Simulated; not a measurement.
# Formation energy and levels of the antisite Ba_Sn in BaSnF6 (R-3)

Charge states of Ba_Sn in BaSnF6 (R-3), set against the band edges. Model: a cell of 64 host atoms with 1 Sn taken out and 1 Ba put in.

Main program and level: unnamed code; place-levels on PBEsol runs: charge-transition levels and formation energies with image-charge correction and potential alignment at the atomic sites.

## (1) The starting structure

The cell holds 64 atoms: 9 Ba, 7 Sn and 48 F. Its edges and angles: a = 9.874 Å, b = 9.874 Å, c = 9.874 Å, α = 97.5°, β = 97.5°, γ = 97.5°. It derives from BaSnF6 (space group R-3). Nearest the centre at fractional (0.750, 0.750, 0.750): Ba58 at 0.00 Å, F64 at 1.98 Å, F59 at 1.98 Å, F63 at 1.98 Å, F62 at 1.98 Å, F60 at 1.98 Å, F61 at 1.98 Å, F29 at 3.65 Å.

The host's dielectric constants go in as inputs: (2.44, 2.44, 2.55) for the electrons alone, (10.54, 10.54, 10.08) with the ions, computed on the host (DFPT, PBEsol).

The cell's shortest repeat is 9.9 Å.

## (2) Charge states

Levels follow from differences of total energies between charge states, each relaxed by itself.

Each atom starts 0.08 Å or so off its site in a random direction: a symmetric start keeps its symmetry, and would miss off-centre moves and Jahn–Teller distortions. Forces are taken at the zone centre alone. The cell holds 2 electrons more than the neutral one, with a uniform background that keeps it neutral on the whole.

One state's input; the others differ in charge, spin, start and seed, and in occupations where the table says so.

File qm2.relax_smeared/input.yaml:

```yaml
crystal:
  lattice:
    - [7.42103056, 4.28453396, 4.90544125]
    - [-7.42103056, 4.28453396, 4.90544125]
    - [0.0, -8.56906801, 4.90544116]
  atoms:
    - { symbol: Ba, position: [0.0, 0.0, 0.0] }
    - { symbol: Sn, position: [0.25, 0.25, 0.25] }
[... 26 atom lines left out ...]
    - { symbol: F, position: [0.41489073, 0.71572511, 0.8706899] }
[... 1 atom line left out ...]
    - { symbol: F, position: [0.3706899, 0.91489073, 0.71572511] }
    - { symbol: F, position: [0.08510927, 0.78427489, 0.6293101] }
[... 10 atom lines left out ...]
    - { symbol: F, position: [0.6293101, 0.08510927, 0.78427489] }
    - { symbol: F, position: [0.78427489, 0.1293101, 0.58510927] }
[... 1 atom line left out ...]
    - { symbol: F, position: [0.71572511, 0.3706899, 0.91489073] }
    - { symbol: F, position: [0.8706899, 0.41489073, 0.71572511] }
[... 4 atom lines left out ...]
    - { symbol: F, position: [0.78427489, 0.6293101, 0.08510927] }
    - { symbol: F, position: [0.91489073, 0.71572511, 0.3706899] }
    - { symbol: F, position: [0.71572511, 0.8706899, 0.41489073] }
[... 1 atom line left out ...]
    - { symbol: F, position: [0.58510927, 0.78427489, 0.1293101] }
    - { symbol: Ba, position: [0.5, 0.5, 0.5] }
    - { symbol: Ba, position: [0.75, 0.75, 0.75] }
    - { symbol: F, position: [0.6293101, 0.58510927, 0.78427489] }
    - { symbol: F, position: [0.78427489, 0.6293101, 0.58510927] }
    - { symbol: F, position: [0.91489073, 0.71572511, 0.8706899] }
    - { symbol: F, position: [0.71572511, 0.8706899, 0.91489073] }
    - { symbol: F, position: [0.8706899, 0.91489073, 0.71572511] }
    - { symbol: F, position: [0.58510927, 0.78427489, 0.6293101] }
  host:
    repeats: [2, 2, 2]
    atoms:
      - { symbol: Ba, position: [0.0, 0.0, 0.0] }
      - { symbol: Sn, position: [0.5, 0.5, 0.5] }
      # ... 6 more atoms of the perfect host
total_charge: -2
basis:
  ecutwfc: 420
  xc_grid: 2
hamiltonian:
  xc: pbesol
kpoints:
  mp_grid: { grid: [1, 1, 1] }
scf:
  occupations: { method: fermi_dirac, width: 0.01 }
  max_iter: 100
output:
  forces: true
  charged_corrections:
    epsilon: [2.44, 2.44, 2.55]
    static_epsilon: [10.54, 10.54, 10.08]
    defect_position: [0.75, 0.75, 0.75]
relax:
  f_tol: 0.02
  max_steps: 80
  random_displacement: { amplitude: 0.08, seed: 2470 }
checkpoint:
  write: "../qm2.relax_smeared.run"
  compress: false
  write_wavefunctions: true
  write_every: 100000
```

The run is started by

```bash
dft run input.yaml --threads 4 --pin off --max-ram 6594MiB --backend cpu --events-out ev --progress --plain --runs-dir out
```

The relaxed structure is kept and the sampling changed to a 2×2×2 shifted mesh.

The run of this state that the levels use, under PBEsol:

File qm2.point/input.yaml:

```yaml
crystal:
  checkpoint: "../qm2.relax_smeared.run"
  host: checkpoint
total_charge: -2
basis:
  ecutwfc: 420
  xc_grid: 2
hamiltonian:
  xc: pbesol
kpoints:
  mp_grid: { grid: [2, 2, 2], shift: [0.5, 0.5, 0.5] }
scf:
  occupations: { method: fermi_dirac, width: 0.01 }
  max_iter: 100
output:
  forces: true
  eigenvalues: true
  charged_corrections:
    epsilon: [2.44, 2.44, 2.55]
    static_epsilon: [10.54, 10.54, 10.08]
    defect_position: [0.75, 0.75, 0.75]
  eigenstates: { localisation: true }
  populations: true
  band_densities: [{ bands: [v1, v1] }, { bands: [c1, c1] }]
  write_density: true
  write_potential: true
  volumetric_format: npy
checkpoint:
  read: "../qm2.relax_smeared.run"
  write: "../qm2.point.run"
  compress: false
  write_wavefunctions: false
  write_every: 100000
```

Relaxations under PBEsol at the zone centre alone; times on 4 threads of Arm Neoverse V2, shared host:

| charge | moment (μB) | occupations | outcome | steps | largest displacement against the far atoms (Å) | time |
| --- | --- | --- | --- | --- | --- | --- |
| −2 | 0 | fixed | not converged | - | - | 52 s |
| −2 | 0 | fermi-dirac | converged | 7 | 0.54 | 59 s |
| −1 | 1 | fixed | converged | 6 | 0.48 | 1.9 min |
| 0 | 0 | fixed | converged | 6 | 0.43 | 55 s |

Single points under PBEsol at a 2×2×2 shifted mesh; times on 4 threads of Arm Neoverse V2, shared host:

| charge | moment (μB) | occupations | outcome | time |
| --- | --- | --- | --- | --- |
| −2 | 0 | fermi-dirac | converged | 2 min |
| −1 | 1 | fermi-dirac | converged | 5.3 min |
| 0 | 0 | fermi-dirac | converged | 2.3 min |

Distances (Å) from Ba58 to the nearest atoms after relaxation with PBEsol:

| charge | moment (μB) | 1. | 2. | 3. | 4. | 5. | 6. |
| --- | --- | --- | --- | --- | --- | --- | --- |
| −2 | 0 | F 2.47 | F 2.47 | F 2.48 | F 2.48 | F 2.48 | F 2.48 |
| −1 | 1 | F 2.40 | F 2.40 | F 2.40 | F 2.40 | F 2.41 | F 2.41 |
| 0 | 0 | F 2.30 | F 2.30 | F 2.30 | F 2.30 | F 2.31 | F 2.31 |

## (3) place-levels, PBEsol

A charged cell interacts with its images and the background, and its potential has another zero than the host's. place-levels removes the first by a point-charge model, screened by the static dielectric constant since the ions have relaxed around the charge, and the second by comparing potentials at atoms far from the defect.

The host is a run of the defect-free crystal in the same cutoffs, grids and k-points, so that basis and sampling errors cancel in part in the differences. The host is run in a cell of 8 atoms on a matching mesh. Its band edges are searched through the zone by a band path, so the gap is smaller than, or equal to, that on the mesh. Chemical potentials are energies per atom of Sn (alpha-Sn (diamond)) and Ba (bcc), run with the same functional and cutoff.

File levels.point.yaml:

```yaml
host:
  run: host.point.run
states: [qm2.point.run, qm1_M1.point.run, q0.point.run]
geometry_from:
  qm2.point.run: qm2.relax_smeared.run
  qm1_M1.point.run: qm1_M1.relax.run
  q0.point.run: q0.relax.run
  host.point.run: host.relax.run
chemical_potentials:
  Sn:
    energy: -5949.752393
    dataset: "<sha256 of the dataset>"
  Ba:
    energy: -5862.611346
    dataset: <sha256 of the dataset>
```

The run is started by

```bash
dft place-levels levels.point.yaml -- --threads 4 --pin off --max-ram 6594MiB
```

Numbers of over 12 decimals in the logs are rounded to 6 here.

What it wrote:

```text
[... repeated set-up lines and file paths are left out, and long positions are rounded to six places ...]
(0/-1) 0.856 eV above the valence edge, 4.392 eV under the conduction edge
(-1/-2) 1.754 eV above the valence edge, 3.495 eV under the conduction edge
formation energy of charge 0: +3.802 eV with the Fermi level at the valence edge
formation energy of charge -1: +4.658 eV with the Fermi level at the valence edge
formation energy of charge -2: +6.412 eV with the Fermi level at the valence edge
  edges by pbesol, gap 5.249 eV; the host is sampled to repeats of 26.05 Å
  the defect's cells are sampled to repeats of 26.05 Å, like sampling
  charge 0: +0.000 eV for its dipole among its images, +0.000 omitted
  charge -1: -132888.8353 eV with its correction of +0.114 eV, at epsilon [10.54, 10.54, 10.08], aligned at sites: +0.0876 eV, mean over 25 atomic sites at or beyond 4.94 Å from the defect at [0.7500, 0.7500, 0.7500], with +0.000000 for the charge's moments [...]
  charge -2: -132883.7804 eV with its correction of +0.615 eV, at epsilon [10.54, 10.54, 10.08], aligned at sites: +0.0959 eV, mean over 25 atomic sites at or beyond 4.94 Å from the defect at [0.7500, 0.7500, 0.7500], with -0.028154 for the charge's moments [...]
  of states[1] (qm1_M1.point.run): how wide its charge is, is not read beside other atoms or cores, and a band state would take no correction. [...]
  of states[0] (qm2.point.run): how wide its charge is, is not read beside other atoms or cores, and a band state would take no correction. [...]
```

The job ended after 0.17 s (4 threads of Arm Neoverse V2, shared host).

Levels between the charges placed, in eV above the valence top:

|  | gap (eV) | (0/−1) | (−1/−2) |
| --- | --- | --- | --- |
| PBEsol | 5.25 | 0.86 | 1.75 |

Corrections by state:

| charge | moment (μB) | image terms and alignment (eV) | band filling (eV) | ε used | over the lowest of its charge, as the program ranks them, band filling apart (eV) |
| --- | --- | --- | --- | --- | --- |
| 0 | 0.0 | 0.000 | - | - | 0.000 |
| −1 | 1.0 | 0.114 | - | principal values (10.08, 10.54, 10.54) | 0.000 |
| −2 | 0.0 | 0.615 | - | principal values (10.08, 10.54, 10.54) | 0.000 |

From the program's caveats on the states, each cut to its opening words:

- charge −1 (1 μB), −2: how wide its charge is, is not read beside other atoms or cores, and a band state would take no correction
- charge −1 (1 μB): its alignment with the host at atomic sites is doubtful: the mean over the far sites moves by -0.0657 eV from their farther parts to their nearer, more than [...]
- charge −2: its alignment with the host at atomic sites is doubtful: the mean over the far sites moves by -0.1525 eV from their farther parts to their nearer, more than [...]
- charge −2: the far atoms show a dipole or second moment of the defect's charge, for which the correction takes or leaves out 0.056 eV: further moments aren't read, and [...]

Chemical potentials of the elements' reference phases, run alike. Formation energy by charge state (elemental references; gap 5.25 eV):

| charge | at valence top (eV) | at conduction bottom (eV) | correction included (eV) |
| --- | --- | --- | --- |
| 0 | 3.80 | 3.80 | 0.00 |
| −1 | 4.66 | -0.59 | 0.11 |
| −2 | 6.41 | -4.09 | 0.61 |

(Fermi level (eV), lowest formation energy (eV)): (0.00, 3.80), (0.48, 3.80), (0.95, 3.70), (1.43, 3.23), (1.91, 2.60), (2.38, 1.64), (2.86, 0.68), (3.34, -0.27), (3.82, -1.23), (4.30, -2.18), (4.77, -3.13), (5.25, -4.09)

Transition levels lie at 0.86 eV (0/−1) and 1.75 eV (−1/−2) above the valence top. The formation energy turns negative for some Fermi levels (elemental references), which would push the Fermi level away from there.

## (4) Summary of results

```yaml
gap_of_the_host: 5.25 eV (PBEsol)
level_0_minus_1: 0.86 eV above the valence top
level_minus_1_minus_2: 1.75 eV above the valence top
lowest_of_the_charges_placed_just_above_the_valence_top_0p02_ev: 0
lowest_of_the_charges_placed_just_below_the_conduction_bottom_0p02_ev: −2
lowest_formation_energy_at_mid_gap_of_the_charges_run_elemental_references: 1.16 eV
```

**Reading.** Of the charges placed (−2, −1 and 0), the lowest changes at 0.86 eV (0/−1) and 1.75 eV (−1/−2) above the valence top, in a gap of 5.25 eV. Charges above 0 and below −2 were not placed, so these runs say nothing of levels that involve them. States placed: 0 at 0 μB; −1 at 1 μB; −2 at 0 μB. Other spin states or structures, where not listed, weren't placed. Charge 0 ran without spin polarisation alone, with filled and empty levels under 1 eV apart; a triplet, if lower, would move its levels. The program doubts the alignment of potentials for at least one state, a sign that the cell is small. What this leaves open: PBEsol makes the gap too small and tends to spread out bound carriers; where a gas molecule sets a chemical potential or the host's formation energy, its binding is uncorrected; spin–orbit coupling, which can matter with heavy atoms, is left out.

[Logs are printed without paths, hosts, clocks, repeated set-up lines and the standing remarks that a program may print on its own settings, such as how far it seeks lower states.]

[Hosts, paths, dates, database ids (printed as entryN), source tags and the programs' standing remarks are cut or masked in the printed files.]

[Where a table of states has a column of steps, it counts the stored structures, which are thinned; the runs took as many ionic steps or more.]

[A defect's name tells the site on which it was built; relaxed atoms can leave that site.]

[For some hosts the program warned that the k-mesh of the response run may be too coarse for force constants and the static dielectric constant; such warnings are not shown here.]
